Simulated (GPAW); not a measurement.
Consider Ca2RuO4 (Cmce).

```cif
data_structure
_symmetry_space_group_name_H-M 'P 1'
_symmetry_Int_Tables_number 1
_cell_length_a 6.8459
_cell_length_b 6.8459
_cell_length_c 5.3384
_cell_angle_alpha 90.000
_cell_angle_beta 90.000
_cell_angle_gamma 45.866
_cell_volume 179.57
loop_
_atom_site_label
_atom_site_type_symbol
_atom_site_fract_x
_atom_site_fract_y
_atom_site_fract_z
_atom_site_occupancy
Ru1 Ru 0.50000 0.50000 0.50000 1
Ru2 Ru 0.00000 0.00000 0.00000 1
Ca3 Ca 0.34638 0.34638 0.00000 1
Ca4 Ca 0.15362 0.15362 0.50000 1
Ca5 Ca 0.84638 0.84638 0.50000 1
Ca6 Ca 0.65362 0.65362 0.00000 1
O7 O 0.68112 0.31888 0.81870 1
O8 O 0.81888 0.18112 0.31870 1
O9 O 0.31888 0.68112 0.18130 1
O10 O 0.18112 0.81888 0.68130 1
O11 O 0.83406 0.83406 0.00000 1
O12 O 0.66594 0.66594 0.50000 1
O13 O 0.16594 0.16594 0.00000 1
O14 O 0.33406 0.33406 0.50000 1
```

Absorber: atom 11, with 1 Ru at 2.09 Å, 1 Ca at 2.28 Å and 4 Ca at 2.67 Å (distorted octahedral, site symmetry 2). Method: GPAW, LDA, excited-electron core hole (neutral cell), 14-atom cell with 5.3 Å between holes, 4×4×4 k points, dipole transitions, Gaussian full width 0.9 eV up to 4 eV, rising linearly to 3.5 eV at 25 eV.

Question: Where do the maxima of the O K edge fall?

Main maxima up to 24 eV above the zero (height): 1.6 eV (1.29), 3.0 eV (3.11), 4.7 eV (1.43), 8.4 eV (1.20), 11.3 eV (1.10) and 20.1 eV (1.13). A K edge sees empty p states; the first features are O p mixed into the empty d states of the Ru neighbours, and the broad ones above probably into the cations' higher empty bands. The total-energy difference is 533.38 eV. One term is added: -8.83 eV, since the hole is spin-paired here and a spin-polarised one costs that much less in the free atom (computed apart). The photon energy is then 524.55 eV. The functional leaves an error in such absolute values: in the free atom LDA prices this hole 4.1 eV below PBE (computed apart), and PBE is itself good to a few eV.

The O K spectrum (energy from the lowest empty level; intensity scaled to a mean of 1 over the first 20 eV; polarised curves are means over the symmetry-equivalent atoms):

```tsv
E (eV)	isotropic	ε ∥ x	ε ∥ y	ε ∥ z
-2.0	0.00	0.00	0.00	0.00
-1.0	0.00	0.00	0.00	0.00
0.0	0.07	0.05	0.08	0.09
1.0	0.66	1.81	0.10	0.06
2.0	1.24	2.10	0.76	0.86
3.0	3.11	1.66	3.90	3.77
4.0	1.10	0.53	1.43	1.35
5.0	1.35	1.21	1.36	1.48
6.0	0.82	1.57	0.43	0.46
7.0	0.82	0.95	0.77	0.73
8.0	1.16	1.32	1.08	1.08
9.0	1.13	1.17	1.10	1.12
10.0	1.03	1.32	0.89	0.88
11.0	1.09	1.76	0.76	0.76
12.0	1.05	1.68	0.73	0.75
13.0	0.79	1.06	0.66	0.65
14.0	0.55	0.55	0.54	0.54
15.0	0.50	0.44	0.52	0.53
16.0	0.56	0.50	0.59	0.58
17.0	0.65	0.49	0.73	0.73
18.0	0.80	0.41	1.01	1.00
19.0	1.02	0.38	1.34	1.33
20.0	1.13	0.39	1.50	1.50
21.0	1.06	0.47	1.36	1.37
22.0	0.93	0.62	1.09	1.08
23.0	0.83	0.78	0.87	0.85
24.0	0.75	0.84	0.71	0.71
25.0	0.69	0.83	0.61	0.62
26.0	0.68	0.85	0.60	0.61
27.0	0.76	0.93	0.68	0.68
28.0	0.90	1.10	0.80	0.80
29.0	1.05	1.33	0.92	0.92
30.0	1.16	1.52	0.97	0.98
31.0	1.12	1.51	0.92	0.93
32.0	0.96	1.29	0.79	0.79
```

The unit cell's mesh shows no gap over 0.35 eV. That is right for a metallic compound; for a small-gap or correlated insulator it would be the fault of the functional or of the assumed magnetic order, and the hole would be screened too well. The crystal has 2 inequivalent O sites and not all are shown here, while a measurement adds them all. The holes are only 5.3 Å apart, so the shape is probably not converged with cell size; no larger cell was run here. The mesh is coarse (0.32 Å⁻¹ between points), so small maxima may be mesh ripples. Lifetime broadening is put in by hand, and intensities beyond about 20 eV depend on it and on the partial waves. The structure is a computed Materials Project entry and may be a hypothetical form.

Run times and hardware (GPAW, LDA, Ca2RuO4, 14 atoms, cutoff 500 eV), all on 4 MPI ranks of Intel Xeon Platinum 8488C (Sapphire Rapids), shared host:

| run | k-mesh | spectrum's k-mesh | empty bands | core hole | wall time |
| --- | --- | --- | --- | --- | --- |
| SCF | 4×4×4 | – | – | – | 45 s |
| core-level spectrum | 4×3×4 | 4×4×4 | 120 | XCH | 1.8 min |

[Banner, clock and machine lines of the logs are left out without a mark of their own.]

[Logs are printed without paths, hosts, clocks, repeated set-up lines and the standing remarks that a program may print on its own settings, such as how far it seeks lower states.]

[Hosts, paths, dates, database ids (printed as entryN), source tags and the programs' standing remarks are cut or masked in the printed files.]

[Lists of maxima count a maximum above −3 eV only where it reaches 4 % of the highest in the window and stands out from its surroundings by 2 % of it (1.5 % where it reaches 55 %); shoulders and weaker maxima are passed over, and of the rest the first, up to two pre-edge ones and the few strongest are named.]
